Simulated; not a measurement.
# ZnGaAsSe: doping and the phonons, part 3 of 4

Wanted: phonon shifts of ZnGaAsSe against carrier density. The cell was relaxed beforehand at this level; its volume lies 7.6 % under that of the starting entry.

DFT PBEsol+D3(BJ), scalar-relativistic, plane waves, PAW.

So far. Step 6 (Self-consistent run, charge 0 e/cell): At this level the gap is 0.91 eV on the k-mesh of the self-consistent run, which can miss the band edges. The relaxed cell has a = 3.949, c = 19.430 Å (conventional setting).

### Step 13. Phonons, charge -0.08 e/cell

A run of this session that gave no result, listed at the end.

File input.yaml:

```yaml
crystal:
  lattice:
    - [1.9746629996, 1.1400723769, 6.4767236466]
    - [-1.9746629996, 1.1400723769, 6.4767236466]
    - [0.0, -2.2801442662, 6.4767237325]
  atoms:
    - { symbol: Zn, position: [0.9981185474, 0.9981185474, 0.9981185474] }
    - { symbol: Ga, position: [0.5014649278, 0.5014649278, 0.5014649278] }
    - { symbol: As, position: [0.8747969015, 0.8747969015, 0.8747969015] }
    - { symbol: Se, position: [0.3756186233, 0.3756186233, 0.3756186233] }
total_charge: -0.08
kpoints:
  mp_grid: { grid: [12, 12, 12] }
hamiltonian:
  xc: pbesol
  dispersion: d3bj
scf:
  occupations: { method: fermi_dirac, width: 0.026 }
  n_extra_bands: 10
output:
  eigenvalues: true
phonons:
  method: dfpt
```

Run with:

```console
$ dft run input.yaml --threads 4 --pin off --max-ram 8192MiB --backend cpu --events-out ev --progress --plain --runs-dir out
```

Numbers of over 12 decimals in the logs are rounded to 6 here.

Output:

```text
scf.n_extra_bands = 10 over 29 filled bands (N_el = 56.1): the run solves 39 bands
Engine: dft, aarch64-unknown-linux-gnu
Pseudopotentials: kind: paw
Pseudopotential: Zn, paw, valence charge 12, recommended cutoff 420 eV (normal), Zn.paw
Pseudopotential: Ga, paw, valence charge 13, recommended cutoff 420 eV (normal), Ga.paw
Pseudopotential: As, paw, valence charge 15, recommended cutoff 420 eV (normal), As.paw
Pseudopotential: Se, paw, valence charge 16, recommended cutoff 420 eV (normal), Se.paw
Functional definition: PBEsol
  exchange = pbesol_x
  correlation = pbesol_c
Crystal: 4 atoms, lattice volume = 87.485 Å³
Basis set: ecut = 420 eV, 1731 PW (Γ), exchange–correlation on 96×96×96 points (8 copies of the dense FFT grid, shifted against one another)
Bands: 39, of which v1, the nominal top of the filled ones, is band 28 counted from 1 (27 counted from 0)
Symmetry: 6 space group operations
k-points: 476 of 1728 (irreducible under 2 space group operations, time reversal used)
Non-local potential: Zn, projectors of the file, l = 0: 2, l = 1: 2, l = 2: 3, l = 3: 1
Non-local potential: Ga, projectors of the file, l = 0: 2, l = 1: 2, l = 2: 3, l = 3: 1
Non-local potential: As, projectors of the file, l = 0: 2, l = 1: 2, l = 2: 3, l = 3: 1
Non-local potential: Se, projectors of the file, l = 0: 2, l = 1: 2, l = 2: 3, l = 3: 1
PAW form: soft (Blöchl's): semilocal exchange-correlation on the pseudo side does not see the compensation charge
PAW frozen core: Zn, regenerated for the run's functional, and the local potential with it (the file was generated under x = pbe(κ = 0.804, μ = 0.219515), c = pbe(β = 0.066725))
PAW frozen core: Ga, regenerated for the run's functional, and the local potential with it (the file was generated under x = pbe(κ = 0.804, μ = 0.219515), c = pbe(β = 0.066725))
PAW frozen core: As, regenerated for the run's functional, and the local potential with it (the file was generated under x = pbe(κ = 0.804, μ = 0.219515), c = pbe(β = 0.066725))
PAW frozen core: Se, regenerated for the run's functional, and the local potential with it (the file was generated under x = pbe(κ = 0.804, μ = 0.219515), c = pbe(β = 0.066725))
PAW one-centre angular grid: Zn, 590 points (default); XC on 64 Gauss nodes
PAW one-centre angular grid: Ga, 590 points (default); XC on 64 Gauss nodes
PAW one-centre angular grid: As, 590 points (default); XC on 64 Gauss nodes
PAW one-centre angular grid: Se, 590 points (default); XC on 64 Gauss nodes
Initial density: superposition of atomic densities (neutral atoms scaled as one to the charged cell's electrons: chi_scale 0, normalization atom), corrected by the library's trained network
Initial wavefunctions: pseudopotential atomic-orbital guess
Functional: x = pbesol(κ = 0.804, μ = 0.123457), c = pbesol(β = 0.046)
SCF iter   1: F=—  HF=-17263.688926 eV  |F-HF|=—  |Δ(HF+E_count)|=         —  Δρ=9.54e-3  dr2=6.67e-2  ethr=1.77e-3  ⟨swp⟩=6.1  Hψ=79919  notcnv=0  defer=60
preconditioner: auto → LDOS  [metal: Δε(μ)=0.018 eV  Ē_g=14.918 eV  σ=0.026 eV  W_gap=0.17  n_scr=28 (ndim 8)  ℏωp=23.8 eV  f_vac=0.089  D(μ)=0.51/eV (n_scr^D=2)  β→1.0]
SCF iter   2: F=—  HF=-17263.695479 eV  |F-HF|=—  |Δ(HF+E_count)|=   6.55e-3  Δρ=1.14e-2  dr2=7.12e-2  ethr=1.19e-4  ⟨swp⟩=3.0  Hψ=39752  notcnv=0  defer=1919
SCF iter   3: F=—  HF=-17263.666255 eV  |F-HF|=—  |Δ(HF+E_count)|=   2.92e-2  Δρ=4.29e-3  dr2=1.09e-2  ethr=1.19e-4  ⟨swp⟩=3.0  Hψ=30492  notcnv=0  defer=1919
SCF iter   4: F=—  HF=-17263.660148 eV  |F-HF|=—  |Δ(HF+E_count)|=   6.11e-3  Δρ=4.22e-4  dr2=1.25e-4  ethr=1.95e-5  ⟨swp⟩=2.0  Hψ=30612  notcnv=0  defer=1921
SCF iter   5: F=—  HF=-17263.660038 eV  |F-HF|=—  |Δ(HF+E_count)|=   1.10e-4  Δρ=1.36e-4  dr2=1.15e-5  ethr=2.24e-7  ⟨swp⟩=2.0  Hψ=30023  notcnv=0  defer=1921
SCF iter   6: F=—  HF=-17263.660044 eV  |F-HF|=—  |Δ(HF+E_count)|=   5.54e-6  Δρ=7.09e-5  dr2=4.14e-6  ethr=2.05e-8  ⟨swp⟩=2.0  Hψ=29784  notcnv=0  defer=1921
SCF iter   7: F=—  HF=-17263.660050 eV  |F-HF|=—  |Δ(HF+E_count)|=   5.84e-6  Δρ=1.66e-5  dr2=1.65e-7  ethr=7.38e-9  ⟨swp⟩=2.9  Hψ=30340  notcnv=0  defer=1921
SCF iter   8: F=—  HF=-17263.660050 eV  |F-HF|=—  |Δ(HF+E_count)|=   8.95e-8  Δρ=4.92e-6  dr2=4.87e-8  ethr=2.94e-10  ⟨swp⟩=2.0  Hψ=29855  notcnv=0  defer=1921
SCF iter   9: F=—  HF=-17263.660050 eV  |F-HF|=—  |Δ(HF+E_count)|=   1.60e-9  Δρ=1.40e-6  dr2=1.85e-9  ethr=8.69e-11  ⟨swp⟩=3.0  Hψ=29964  notcnv=0  defer=1921
SCF iter  10: F=—  HF=-17263.660050 eV  |F-HF|=—  |Δ(HF+E_count)|=   2.17e-9  Δρ=4.36e-7  dr2=2.28e-10  ethr=3.29e-12  ⟨swp⟩=2.0  Hψ=24864  notcnv=0  defer=1921
SCF iter  11: F=—  HF=-17263.660050 eV  |F-HF|=—  |Δ(HF+E_count)|=  1.75e-10  Δρ=1.39e-7  dr2=3.25e-11  ethr=1.00e-12  ⟨swp⟩=2.1  Hψ=25293  notcnv=0  defer=1921
SCF iter  12: F=-17263.660050 eV  HF=-17263.660050 eV  |F-HF|=0.00e0  |Δ(HF+E_count)|=  7.28e-12  Δρ=4.19e-8  dr2=1.31e-12  ethr=1.00e-12  ⟨swp⟩=10.8  Hψ=103387  notcnv=0
SCF 1 converged in 12 iterations: F = -17263.660050 eV  dr2 = 1.31e-12
[...]
DFPT response loops at Γ: preconditioner auto → Kerker (q_TF=auto, 2.533 Å⁻¹) (partly filled bands, converged f_vac=0.073); β = 1.00, the filter's whole step (`scf.mixing.beta` (0.50) is not read by the response loops under this deck's `scf.mixing.preconditioner`; to damp them name `kerker` or `kerker_dos`, under which they read `scf.mixing.beta`, and type it under 1.00, their step now; both keys bind the ground state too); Broyden in place of MSR1
```

Elapsed: 7 min, on 4 threads of Arm Neoverse V2, shared host; peak memory 5 GiB.

The run was cut off at the time limit after its SCF cycle had converged; no result of it is taken.

The program's message: “Warning: RAYON”

### Step 14. Phonons, charge 0 e/cell

A run of this session that gave no result, listed at the end.

Changes to input.yaml since step 13:

```diff
@@ -10,3 +10,2 @@
     - { symbol: Se, position: [0.3756186233, 0.3756186233, 0.3756186233] }
-total_charge: -0.08
 kpoints:
```

Output:

```text
scf.n_extra_bands = 10 over 28 filled bands (N_el = 56.0): the run solves 38 bands
Engine: dft, aarch64-unknown-linux-gnu
Pseudopotentials: kind: paw
Pseudopotential: Zn, paw, valence charge 12, recommended cutoff 420 eV (normal), Zn.paw
Pseudopotential: Ga, paw, valence charge 13, recommended cutoff 420 eV (normal), Ga.paw
Pseudopotential: As, paw, valence charge 15, recommended cutoff 420 eV (normal), As.paw
Pseudopotential: Se, paw, valence charge 16, recommended cutoff 420 eV (normal), Se.paw
Functional definition: PBEsol
  exchange = pbesol_x
  correlation = pbesol_c
Crystal: 4 atoms, lattice volume = 87.485 Å³
Basis set: ecut = 420 eV, 1731 PW (Γ), exchange–correlation on 96×96×96 points (8 copies of the dense FFT grid, shifted against one another)
Bands: 38, of which v1, the nominal top of the filled ones, is band 28 counted from 1 (27 counted from 0)
Symmetry: 6 space group operations
k-points: 476 of 1728 (irreducible under 2 space group operations, time reversal used)
Non-local potential: Zn, projectors of the file, l = 0: 2, l = 1: 2, l = 2: 3, l = 3: 1
Non-local potential: Ga, projectors of the file, l = 0: 2, l = 1: 2, l = 2: 3, l = 3: 1
Non-local potential: As, projectors of the file, l = 0: 2, l = 1: 2, l = 2: 3, l = 3: 1
Non-local potential: Se, projectors of the file, l = 0: 2, l = 1: 2, l = 2: 3, l = 3: 1
PAW form: soft (Blöchl's): semilocal exchange-correlation on the pseudo side does not see the compensation charge
PAW frozen core: Zn, regenerated for the run's functional, and the local potential with it (the file was generated under x = pbe(κ = 0.804, μ = 0.219515), c = pbe(β = 0.066725))
PAW frozen core: Ga, regenerated for the run's functional, and the local potential with it (the file was generated under x = pbe(κ = 0.804, μ = 0.219515), c = pbe(β = 0.066725))
PAW frozen core: As, regenerated for the run's functional, and the local potential with it (the file was generated under x = pbe(κ = 0.804, μ = 0.219515), c = pbe(β = 0.066725))
PAW frozen core: Se, regenerated for the run's functional, and the local potential with it (the file was generated under x = pbe(κ = 0.804, μ = 0.219515), c = pbe(β = 0.066725))
PAW one-centre angular grid: Zn, 590 points (default); XC on 64 Gauss nodes
PAW one-centre angular grid: Ga, 590 points (default); XC on 64 Gauss nodes
PAW one-centre angular grid: As, 590 points (default); XC on 64 Gauss nodes
PAW one-centre angular grid: Se, 590 points (default); XC on 64 Gauss nodes
Initial density: superposition of atomic densities (neutral atoms: chi_scale 0, normalization atom), corrected by the library's trained network
Initial wavefunctions: pseudopotential atomic-orbital guess
Functional: x = pbesol(κ = 0.804, μ = 0.123457), c = pbesol(β = 0.046)
SCF iter   1: F=—  HF=-17264.429822 eV  |F-HF|=—  |Δ(HF+E_count)|=         —  Δρ=3.76e-3  dr2=1.55e-2  ethr=1.77e-3  ⟨swp⟩=6.0  Hψ=77506  notcnv=0  defer=3
preconditioner: auto → Resta (q_TF=auto, 2.533 Å⁻¹)  ε∞=3.7  [insulator: Δε(μ)=0.896 eV  Ē_g=14.626 eV  σ=0.026 eV  W_gap=1.00  n_scr=28 (ndim 8)  ℏωp=23.8 eV  f_vac=0.089  D(μ)=0.00/eV (n_scr^D=0)  ε∞_Penn≈3.7]
SCF iter   2: F=—  HF=-17264.424321 eV  |F-HF|=—  |Δ(HF+E_count)|=   5.50e-3  Δρ=1.55e-3  dr2=2.92e-3  ethr=2.76e-5  ⟨swp⟩=2.0  Hψ=30331  notcnv=0  defer=1561
SCF iter   3: F=—  HF=-17264.423777 eV  |F-HF|=—  |Δ(HF+E_count)|=   5.44e-4  Δρ=1.10e-3  dr2=9.92e-4  ethr=5.21e-6  ⟨swp⟩=2.0  Hψ=28294  notcnv=0  defer=1561
SCF iter   4: F=—  HF=-17264.423556 eV  |F-HF|=—  |Δ(HF+E_count)|=   2.20e-4  Δρ=3.23e-4  dr2=1.19e-4  ethr=1.77e-6  ⟨swp⟩=2.0  Hψ=21608  notcnv=0  defer=1561
SCF iter   5: F=—  HF=-17264.423595 eV  |F-HF|=—  |Δ(HF+E_count)|=   3.88e-5  Δρ=1.10e-4  dr2=1.60e-5  ethr=2.13e-7  ⟨swp⟩=2.0  Hψ=25095  notcnv=0  defer=1561
SCF iter   6: F=—  HF=-17264.423603 eV  |F-HF|=—  |Δ(HF+E_count)|=   8.03e-6  Δρ=1.01e-4  dr2=5.23e-6  ethr=2.85e-8  ⟨swp⟩=2.0  Hψ=25095  notcnv=0  defer=1561
SCF iter   7: F=—  HF=-17264.423613 eV  |F-HF|=—  |Δ(HF+E_count)|=   9.55e-6  Δρ=1.95e-5  dr2=2.15e-7  ethr=9.33e-9  ⟨swp⟩=2.0  Hψ=25095  notcnv=0  defer=1561
SCF iter   8: F=—  HF=-17264.423613 eV  |F-HF|=—  |Δ(HF+E_count)|=   3.42e-7  Δρ=5.95e-6  dr2=2.29e-8  ethr=3.85e-10  ⟨swp⟩=2.0  Hψ=29855  notcnv=0  defer=1561
SCF iter   9: F=—  HF=-17264.423613 eV  |F-HF|=—  |Δ(HF+E_count)|=   5.11e-9  Δρ=2.17e-6  dr2=2.81e-9  ethr=4.08e-11  ⟨swp⟩=2.0  Hψ=29855  notcnv=0  defer=1561
SCF iter  10: F=—  HF=-17264.423613 eV  |F-HF|=—  |Δ(HF+E_count)|=   4.31e-9  Δρ=3.24e-7  dr2=1.42e-10  ethr=5.01e-12  ⟨swp⟩=2.0  Hψ=29855  notcnv=0  defer=1561
SCF iter  11: F=—  HF=-17264.423613 eV  |F-HF|=—  |Δ(HF+E_count)|=  9.09e-11  Δρ=2.41e-7  dr2=4.91e-11  ethr=1.00e-12  ⟨swp⟩=2.0  Hψ=29826  notcnv=0  defer=1561
SCF iter  12: F=—  HF=-17264.423613 eV  |F-HF|=—  |Δ(HF+E_count)|=  1.09e-11  Δρ=9.32e-8  dr2=1.02e-11  ethr=1.00e-12  ⟨swp⟩=2.0  Hψ=18907  notcnv=0  defer=1561
SCF iter  13: F=-17264.423613 eV  HF=-17264.423613 eV  |F-HF|=3.64e-12  |Δ(HF+E_count)|=  1.09e-11  Δρ=2.96e-8  dr2=8.12e-13  ethr=1.00e-12  ⟨swp⟩=9.2  Hψ=95658  notcnv=0
SCF 1 converged in 13 iterations: F = -17264.423613 eV  dr2 = 8.12e-13
[...]
DFPT response loops at Γ: preconditioner auto → Resta (q_TF=auto, 2.533 Å⁻¹)  ε∞=8.1 (no band partly filled); β = 1.00, the filter's whole step (`scf.mixing.beta` (0.50) is not read by the response loops at its default; to damp them type it under 1.00, their step now; it binds the ground state too); Broyden in place of MSR1
```

The job ended after 7.1 min (4 threads; peak memory 4.9 GiB).

The run was cut off at the time limit after its SCF cycle had converged; no result of it is taken.

The program's message: “Warning: RAYON”

### Step 15. Phonons, charge 0.08 e/cell

A run of this session that gave no result, listed at the end.

Changes to input.yaml since step 14:

```diff
@@ -10,2 +10,3 @@
     - { symbol: Se, position: [0.3756186233, 0.3756186233, 0.3756186233] }
+total_charge: 0.08
 kpoints:
```

Output:

```text
scf.n_extra_bands = 10 over 28 filled bands (N_el = 55.9): the run solves 38 bands
Engine: dft, aarch64-unknown-linux-gnu
Pseudopotentials: kind: paw
Pseudopotential: Zn, paw, valence charge 12, recommended cutoff 420 eV (normal), Zn.paw
Pseudopotential: Ga, paw, valence charge 13, recommended cutoff 420 eV (normal), Ga.paw
Pseudopotential: As, paw, valence charge 15, recommended cutoff 420 eV (normal), As.paw
Pseudopotential: Se, paw, valence charge 16, recommended cutoff 420 eV (normal), Se.paw
Functional definition: PBEsol
  exchange = pbesol_x
  correlation = pbesol_c
Crystal: 4 atoms, lattice volume = 87.485 Å³
Basis set: ecut = 420 eV, 1731 PW (Γ), exchange–correlation on 96×96×96 points (8 copies of the dense FFT grid, shifted against one another)
Bands: 38, of which v1, the nominal top of the filled ones, is band 28 counted from 1 (27 counted from 0)
Symmetry: 6 space group operations
k-points: 476 of 1728 (irreducible under 2 space group operations, time reversal used)
Non-local potential: Zn, projectors of the file, l = 0: 2, l = 1: 2, l = 2: 3, l = 3: 1
Non-local potential: Ga, projectors of the file, l = 0: 2, l = 1: 2, l = 2: 3, l = 3: 1
Non-local potential: As, projectors of the file, l = 0: 2, l = 1: 2, l = 2: 3, l = 3: 1
Non-local potential: Se, projectors of the file, l = 0: 2, l = 1: 2, l = 2: 3, l = 3: 1
PAW form: soft (Blöchl's): semilocal exchange-correlation on the pseudo side does not see the compensation charge
PAW frozen core: Zn, regenerated for the run's functional, and the local potential with it (the file was generated under x = pbe(κ = 0.804, μ = 0.219515), c = pbe(β = 0.066725))
PAW frozen core: Ga, regenerated for the run's functional, and the local potential with it (the file was generated under x = pbe(κ = 0.804, μ = 0.219515), c = pbe(β = 0.066725))
PAW frozen core: As, regenerated for the run's functional, and the local potential with it (the file was generated under x = pbe(κ = 0.804, μ = 0.219515), c = pbe(β = 0.066725))
PAW frozen core: Se, regenerated for the run's functional, and the local potential with it (the file was generated under x = pbe(κ = 0.804, μ = 0.219515), c = pbe(β = 0.066725))
PAW one-centre angular grid: Zn, 590 points (default); XC on 64 Gauss nodes
PAW one-centre angular grid: Ga, 590 points (default); XC on 64 Gauss nodes
PAW one-centre angular grid: As, 590 points (default); XC on 64 Gauss nodes
PAW one-centre angular grid: Se, 590 points (default); XC on 64 Gauss nodes
Initial density: superposition of atomic densities (neutral atoms scaled as one to the charged cell's electrons: chi_scale 0, normalization atom), corrected by the library's trained network
Initial wavefunctions: pseudopotential atomic-orbital guess
Functional: x = pbesol(κ = 0.804, μ = 0.123457), c = pbesol(β = 0.046)
SCF iter   1: F=—  HF=-17265.053993 eV  |F-HF|=—  |Δ(HF+E_count)|=         —  Δρ=4.84e-3  dr2=1.96e-2  ethr=1.77e-3  ⟨swp⟩=6.0  Hψ=77538  notcnv=0  defer=2
preconditioner: auto → Kerker (q_TF=auto, 2.532 Å⁻¹)  [metal: Δε(μ)=0.018 eV  Ē_g=14.755 eV  σ=0.026 eV  W_gap=0.17  n_scr=28 (ndim 8)  ℏωp=23.8 eV  f_vac=0.089  D(μ)=0.44/eV (n_scr^D=0)]
SCF iter   2: F=—  HF=-17265.048614 eV  |F-HF|=—  |Δ(HF+E_count)|=   5.38e-3  Δρ=2.32e-3  dr2=5.68e-3  ethr=3.50e-5  ⟨swp⟩=2.0  Hψ=33651  notcnv=0  defer=1573
SCF iter   3: F=—  HF=-17265.047793 eV  |F-HF|=—  |Δ(HF+E_count)|=   8.21e-4  Δρ=1.25e-3  dr2=1.82e-3  ethr=1.02e-5  ⟨swp⟩=2.0  Hψ=28270  notcnv=0  defer=1573
SCF iter   4: F=—  HF=-17265.047115 eV  |F-HF|=—  |Δ(HF+E_count)|=   6.78e-4  Δρ=4.72e-4  dr2=4.01e-4  ethr=3.26e-6  ⟨swp⟩=2.0  Hψ=28263  notcnv=0  defer=1573
SCF iter   5: F=—  HF=-17265.047127 eV  |F-HF|=—  |Δ(HF+E_count)|=   1.22e-5  Δρ=3.41e-4  dr2=1.33e-4  ethr=7.17e-7  ⟨swp⟩=2.0  Hψ=25013  notcnv=0  defer=1573
SCF iter   6: F=—  HF=-17265.047089 eV  |F-HF|=—  |Δ(HF+E_count)|=   3.79e-5  Δρ=1.70e-4  dr2=6.99e-5  ethr=2.38e-7  ⟨swp⟩=2.0  Hψ=23989  notcnv=0  defer=1573
SCF iter   7: F=—  HF=-17265.047080 eV  |F-HF|=—  |Δ(HF+E_count)|=   8.65e-6  Δρ=9.00e-5  dr2=2.04e-5  ethr=1.25e-7  ⟨swp⟩=2.0  Hψ=21594  notcnv=0  defer=1573
SCF iter   8: F=—  HF=-17265.047077 eV  |F-HF|=—  |Δ(HF+E_count)|=   2.99e-6  Δρ=3.13e-5  dr2=2.54e-6  ethr=3.65e-8  ⟨swp⟩=2.0  Hψ=29816  notcnv=0  defer=1573
SCF iter   9: F=—  HF=-17265.047085 eV  |F-HF|=—  |Δ(HF+E_count)|=   7.69e-6  Δρ=2.47e-5  dr2=8.89e-7  ethr=4.54e-9  ⟨swp⟩=2.0  Hψ=29816  notcnv=0  defer=1573
[...]
SCF iter  14: F=—  HF=-17265.047085 eV  |F-HF|=—  |Δ(HF+E_count)|=  5.68e-10  Δρ=4.88e-7  dr2=2.81e-10  ethr=1.79e-12  ⟨swp⟩=2.0  Hψ=25056  notcnv=0  defer=1573
SCF iter  15: F=—  HF=-17265.047085 eV  |F-HF|=—  |Δ(HF+E_count)|=  7.28e-12  Δρ=3.50e-7  dr2=1.64e-10  ethr=1.00e-12  ⟨swp⟩=2.0  Hψ=23150  notcnv=0  defer=1573
SCF iter  16: F=—  HF=-17265.047085 eV  |F-HF|=—  |Δ(HF+E_count)|=  1.82e-11  Δρ=1.22e-7  dr2=4.62e-11  ethr=1.00e-12  ⟨swp⟩=2.0  Hψ=18891  notcnv=0  defer=1573
SCF iter  17: F=—  HF=-17265.047085 eV  |F-HF|=—  |Δ(HF+E_count)|=  3.64e-12  Δρ=8.56e-8  dr2=1.18e-11  ethr=1.00e-12  ⟨swp⟩=1.0  Hψ=16515  notcnv=0  defer=1573
SCF iter  18: F=-17265.047085 eV  HF=-17265.047085 eV  |F-HF|=3.64e-12  |Δ(HF+E_count)|=    0.00e0  Δρ=3.05e-8  dr2=1.71e-12  ethr=1.00e-12  ⟨swp⟩=9.7  Hψ=97386  notcnv=0
SCF 1 converged in 18 iterations: F = -17265.047085 eV  dr2 = 1.71e-12
[...]
DFPT response loops at Γ: preconditioner auto → Kerker (q_TF=auto, 2.532 Å⁻¹) (partly filled bands, converged f_vac=0.080); β = 1.00, the filter's whole step (`scf.mixing.beta` (0.50) is not read by the response loops under this deck's `scf.mixing.preconditioner`; to damp them name `kerker` or `kerker_dos`, under which they read `scf.mixing.beta`, and type it under 1.00, their step now; both keys bind the ground state too); Broyden in place of MSR1
```

Elapsed: 7.2 min, on 4 threads; peak memory 5 GiB.

The run was cut off at the time limit after its SCF cycle had converged; no result of it is taken.

The program's message: “Warning: RAYON”

(Part 3 of 4 ends here.)

[Launcher and loader lines and one remark on files are left out of these logs.]

[Logs are printed without paths, hosts, clocks, repeated set-up lines and the standing remarks that a program may print on its own settings, such as how far it seeks lower states.]

[Hosts, paths, dates, database ids (printed as entryN), source tags and the programs' standing remarks are cut or masked in the printed files.]
